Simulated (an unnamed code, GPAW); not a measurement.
# Energy-loss spectra of InS (model structure) at finite momentum

What would EELS show for InS (model structure) at finite q? The structure is a model built here, which may or may not match a known phase. The cell is first relaxed with the unnamed code.

Main program and level: GPAW 26.7.0; DFT, LDA, plane-wave PAW (GPAW data sets), scalar-relativistic, RPA, finite momentum transfer.

### 1. Starting point

The cell holds 4 atoms: 2 In and 2 S. Its edges and angles: a = 3.889 Å, b = 3.889 Å, c = 33.659 Å, α = 90.0°, β = 90.0°, γ = 60.0°. All Ga replaced by In in a single layer of GaS. Vacuum lies along c. The height across the vacuum is the one that the program set for its solve, not the one typed.

### 2. Relaxation

The structure was built or cut out here, so it is relaxed before any spectrum is computed.

This step: DFT, LDA, plane-wave PAW, default files, scalar-relativistic, relaxation (unnamed code).

File input.yaml:

```yaml
crystal:
  lattice:
    - [3.8894005705, -2.9e-09, 0.0]
    - [1.9447002878, 3.3683196981, 0.0]
    - [0.0, 0.0, 20.56739631]
  atoms:
    - { symbol: In, position: [0.6666666667, 0.6666666667, 0.56392366] }
    - { symbol: In, position: [0.6666666667, 0.6666666667, 0.43607634] }
    - { symbol: S, position: [0.0, 0.0, 0.6198394] }
    - { symbol: S, position: [0.3333333333, 0.3333333333, 0.3801606] }
  periodic: [true, true, false]
kpoints:
  mp_grid: { grid: [7, 7, 1] }
scf:
  occupations: { method: fermi_dirac, width: 0.05 }
hamiltonian:
  xc: lda
output:
  forces: true
  stress: true
relax:
  f_tol: 0.02
  max_steps: 50
  cell: {}
```

Launch:

```sh
> dft run input.yaml --threads 1 --pin off --max-ram 4096MiB --backend cpu --events-out ev --progress --plain --runs-dir out
```

Numbers of over 12 decimals in the logs are rounded to 6 here.

What it wrote:

```text
[...]
cell:  # Å, volume = 423.2006 Å³
    - [3.810275, -2.862793316983916e-9, 0]
    - [1.905137, 3.299795, 0]
    - [0, 0, 33.659138]
  atoms:
    - { symbol: In, position: [0.666667, 0.666667, 0.346219] }
    - { symbol: In, position: [0.666667, 0.666667, 0.264830] }
    - { symbol: S, position: [-1.7583297944354906e-17, -2.174050564542679e-17, 0.381251] }
    - { symbol: S, position: [0.333333, 0.333333, 0.229799] }
[key lines of the parts left out:]
SCF converged after 6 iterations
Free energy (F): -12655.323528 eV
Fermi energy:    -5.588132 eV
P = ½ c Tr σ = 0.0236 N/m
```

Elapsed: 26 s, on 1 thread of Arm Neoverse V2, shared host; peak memory 0.49 GiB.

With the open boundary the program solves in a cell lengthened to 33.7 Å along the normal; volumes below are of that cell.

Relaxation path:

```
step  energy less that of the first step (eV)  largest force component (eV/Å)  volume (Å³)
   1                                   0.0000                          0.8586       440.96
   2                                  -0.0327                          0.5063       428.05
   3                                  -0.0683                          0.1736       425.56
   4                                  -0.0703                          0.0581       422.61
   5                                  -0.0710                          0.0096       423.20
  6*                                  -0.0704                          0.0099       423.20
```

Relaxation steps marked * repeat the geometry before them on a plane-wave basis chosen anew for their cell, so energy and pressure can jump there.

The run keeps the 12 symmetry operations that it works with, so distortions that break them were not tested.

```
cell as run  before  after  change
      a (Å)   3.889  3.810  -2.0 %
      b (Å)   3.889  3.810  -2.0 %
```

The atoms that moved most (Å, along periodic axes as changes of fractional coordinates times the final cell, across vacuum about the mean position):

```
atom     dx     dy      dz  length
  S4  0.000  0.000  -0.084   0.084
  S3  0.000  0.000   0.084   0.084
 In1  0.000  0.000   0.055   0.055
 In2  0.000  0.000  -0.055   0.055
```

Final coordinates:

```xyz
4
Lattice="3.8103 0.0000 0.0000 1.9051 3.2998 0.0000 0.0000 0.0000 33.6591" Properties=species:S:1:pos:R:3
In    3.8103    2.1999   11.6534
In    3.8103    2.1999    8.9140
S     0.0000    0.0000   12.8326
S     1.9051    1.0999    7.7348
```

The relaxation ends with a largest force component of 0.0099 eV/Å.

### 3. Ground state

First the ground state: is it a metal or has it a gap?

This step: DFT, LDA, plane-wave PAW (GPAW data sets), scalar-relativistic, ground state (GPAW 26.7.0).

The cell differs from the one that the last finished run ended in (c 33.659 → 20.567 Å).

File gs.py:

```python
from ase import Atoms
from ase.dft.bandgap import bandgap
from gpaw import GPAW, PW, FermiDirac

atoms = Atoms(['In', 'In', 'S', 'S'],
              cell=[[3.810274882502, -0.000000002864, 0.000000000000],
                    [1.905137443732, 3.299794842216, 0.000000000000],
                    [0.000000000000, 0.000000000000, 20.567396310000]],
              scaled_positions=[[0.666666666667, 0.666666666667, 0.566597484100],
                                [0.666666666667, 0.666666666667, 0.433402515900],
                                [1.000000000000, 1.000000000000, 0.623927619700],
                                [0.333333333333, 0.333333333333, 0.376072380300]],
              pbc=[True, True, False])
atoms.calc = GPAW(mode=PW(400), xc='LDA', kpts={'size': (7, 7, 1), 'gamma': True},
                  occupations=FermiDirac(0.05), maxiter=150, txt='gs.txt')
print('energy (eV)', atoms.get_potential_energy())
print('Fermi level (eV)', atoms.calc.get_fermi_level())
print('valence electrons', atoms.calc.get_number_of_electrons())
print('gap (eV)', bandgap(atoms.calc, output=None)[0])
print('direct gap (eV)', bandgap(atoms.calc, direct=True, output=None)[0])
atoms.calc.write('gs.gpw')
```

Launch:

```sh
> OMP_NUM_THREADS=1 python gs.py
```

What it wrote:

```text
__  _  _
 | _ |_)|_||  |
 |__||  | ||/\| - 26.7.0

Versions:
  Python: 3.12.14
  ASE:    3.29.0
  Numpy:  2.5.5
  Scipy:  1.18.1
  Libxc:  7.0.0

Input parameters:
  mode=PW(ecut=400.0),
  kpts=MonkhorstPack(size=(7, 7, 1), gamma=True),
  maxiter=150,
  occupations=Occupations(name='fermi-dirac', width=0.05, fixmagmom=False),
  xc=XC(name='LDA')

Diagonalizing LCAO Hamiltonian
Converting LCAO to pw mode

[...]
|         24 |         4.301 |     0.000 |
|         25 |         4.301 |     0.000 |

Gap: 1.845 eV
Transition (v -> c):
  (s=0, k=1, n=18, [0.14, 0.14, 0.00]) -> (s=0, k=0, n=19, [0.00, 0.00, 0.00])
Direct/indirect transitions are different
Direct gap: 1.936 eV
Transition at: (s=0, k=0, n=18, [0.00, 0.00, 0.00])
vacuum-level: 4.116  # V

--- standard output ---
energy (eV) -17.902348
Fermi level (eV) -1.473379
valence electrons 38.0
gap (eV) 1.844509
direct gap (eV) 1.935597
[key lines of the parts left out:]
Converged in 10 steps
Free energy:     -17.902348
dipole moment: (-15.118160, -8.728473, 0.000000)  # |e|*Ang
```

This step gave:

```
energy                 : -17.90 eV
Fermi energy           : -1.473 eV
gap on the k-mesh      : 1.845 eV
direct gap on the mesh : 1.936 eV
electrons              : 38
```

There is a gap, 1.84 eV on this mesh (points off the mesh can give less).

### 4. Bands for the response

The response needs many more empty bands than the density does.

This step: DFT, LDA, plane-wave PAW (GPAW data sets), scalar-relativistic, bands at fixed density (GPAW 26.7.0).

File nscf.py:

```python
from ase.dft.bandgap import bandgap
from gpaw import GPAW, FermiDirac

calc = GPAW('gs.gpw').fixed_density(kpts={'size': (24, 24, 1), 'gamma': True}, nbands=70, convergence={'bands': 64},
                                    occupations=FermiDirac(0.001), txt='nscf.txt')
print('gap (eV)', bandgap(calc, output=None)[0])
print('direct gap (eV)', bandgap(calc, direct=True, output=None)[0])
print('top band over the Fermi level (eV)', min(calc.get_eigenvalues(kpt=k)[63] for k in range(len(calc.get_ibz_k_points()))) - calc.get_fermi_level())
calc.write('full.gpw', mode='all')
```

Launch:

```sh
> OMP_NUM_THREADS=1 python nscf.py
```

What it wrote:

```text
Diagonalizing LCAO Hamiltonian
Converting LCAO to pw mode
convergence criteria:
- Maximum integral of absolute [eigenst]ate change: 4e-08 eV^2 / valence electron
maximum number of iterations: 150

SCF iterations
|iter     |      energy | eigst |  dens |
|iter:   1||             | +3.36 |       |
|iter:   2||             | +2.03 |       |
|iter:   3||             | +1.07 |       |
[...]
|iter:  19||             | -7.13 |       |
|iter:  20||             | -7.34 |       |
|iter:  21||             | -7.57c|       |
SCF steps: 21
  __  _  _
 | _ |_)|_||  |
 |__||  | ||/\| - 26.7.0

Versions:
  Python: 3.12.14
  ASE:    3.29.0
  Numpy:  2.5.5
  Scipy:  1.18.1
  Libxc:  7.0.0

Input parameters:
  mode=PW(ecut=400.0),
  convergence={'bands': 64},
  gpts=array([18, 18, 96]),
  kpts=MonkhorstPack(size=(24, 24, 1), gamma=True),
  maxiter=150,
  nbands=70,
  occupations=Occupations(name='fermi-dirac', width=0.001, fixmagmom=False),
  parallel={},
  xc=XC(name='LDA')

--- standard output ---
gap (eV) 1.829354
direct gap (eV) 1.935597
top band over the Fermi level (eV) 18.040752
```

Read-outs, printed or worked out from the files:

| Property | Result |
| --- | --- |
| gap on the k-mesh | 1.829 eV |

### 5. Loss at finite momentum

The inverse dielectric function at finite momentum is what electrons and inelastic X-rays measure.

This step: DFT, LDA, plane-wave PAW (GPAW data sets), scalar-relativistic, RPA, finite momentum transfer (GPAW 26.7.0).

File eels.py:

```python
import numpy as np
from gpaw.response.df import DielectricFunction

df = DielectricFunction('full.gpw', frequencies={'type': 'nonlinear', 'domega0': 0.03, 'omega2': 8},
                        ecut=30,
                        eta=0.1,
                        nbands=64,
                        truncation='2D',
                        txt='df.txt')
for i, q_c in enumerate([[0.0833333333, 0.0000000000, 0.0000000000], [0.2500000000, 0.0000000000, 0.0000000000], [0.5000000000, 0.0000000000, 0.0000000000]]):
    df.get_eels_spectrum(xc='RPA', q_c=np.array(q_c), filename=f'eels_{i}.csv')
```

Launch:

```sh
> OMP_NUM_THREADS=1 python eels.py
```

What it wrote:

```text
Using integrator: PointIntegrator
NonLinearFrequencyDescriptor(from 0.000 to 34.562 eV, 414 points)
Nonperiodic BCs:  [False False  True]
Using integrator: PointIntegrator
NonLinearFrequencyDescriptor(from 0.000 to 34.562 eV, 414 points)
Nonperiodic BCs:  [False False  True]

Calculating chi0 body with:
    Ground state adapter containing:
    Number of spins: 1
    Number of kpoints: 576
    Number of irreducible kpoints: 61
    Number of completely occupied states: 19
    Number of partially occupied states: 19

    Linear response parametrization:
    q_c: [0.0833333333, 0.0, 0.0]
    Number of frequency points: 414
    Planewave cutoff: 30.0
    Number of bands: 64
    Number of planewaves: 99
    Broadening (eta): 0.1

Integrating chi0 body.

Symmetries of q_c:
    Direct symmetries (Uq -> q): 2
    Indirect symmetries (TUq -> q): 0
In total 2 allowed symmetries.

300 groups of equivalent kpoints. 47.916667% reduction.

Integral kind: spectral function
```

Read-outs, printed or worked out from the files:

| Property | Result |
| --- | --- |
| centre of weight of the strongest loss peak in the window | 10.96 eV |

The momentum lies along (0.87, -0.50, 0.00); shown as far as the bands summed reach, 18 eV; for a sheet the height is as the program scales it. The loss function −Im 1/ε(q,E) by energy loss; read off at these points:

```
energy loss (eV)  q = 0.16 Å⁻¹  q = 0.48 Å⁻¹  q = 0.95 Å⁻¹
             0.0             0             0             0
             1.0       0.00202        8.4e-4        5.7e-4
             2.0       0.00572       0.00248       0.00175
             3.0        0.0702        0.0259        0.0172
             4.0        0.0859        0.0451        0.0390
             5.0         0.206        0.0661        0.0419
             6.0         0.264         0.121        0.0682
             7.0         0.603         0.153         0.101
             8.0         0.760         0.255        0.0879
             9.0         0.821         0.249         0.145
            10.0          1.08         0.330         0.191
            11.0          1.19         0.381         0.206
            12.0          1.37         0.498         0.181
            13.0         0.720         0.657         0.241
            14.0         0.567         0.714         0.267
            14.1         0.538         0.724         0.271
            15.0         0.396         0.604         0.263
            16.0         0.370         0.461         0.272
            17.0         0.378         0.445         0.325
```

The loss function −Im 1/ε(q,E) (q = 0.16 Å⁻¹) has its highest peak at 11.9 eV.

### 6. Outcome

| Quantity | Value |
| --- | --- |
| centre of weight of the strongest loss peak in the window (loss at finite momentum, q = 0.16 per Å) | 11.0 eV |

At q = 0.16 Å⁻¹ the loss function has distinct maxima near 7.8 eV, 10.7 eV, 11.2 eV and 12.0 eV. Heights and fine structure depend on the k-mesh and the broadening typed. The window ends at 18 eV, and stronger loss can lie above it. Excitons are missing, and the LDA gap sets the onset of loss too low as a rule.

[Machine, clock and banner lines and Python warnings are left out of the logs.]

[Logs are printed without paths, hosts, clocks, repeated set-up lines and the standing remarks that a program may print on its own settings, such as how far it seeks lower states.]

[Hosts, paths, dates, database ids (printed as entryN), source tags and the programs' standing remarks are cut or masked in the printed files.]
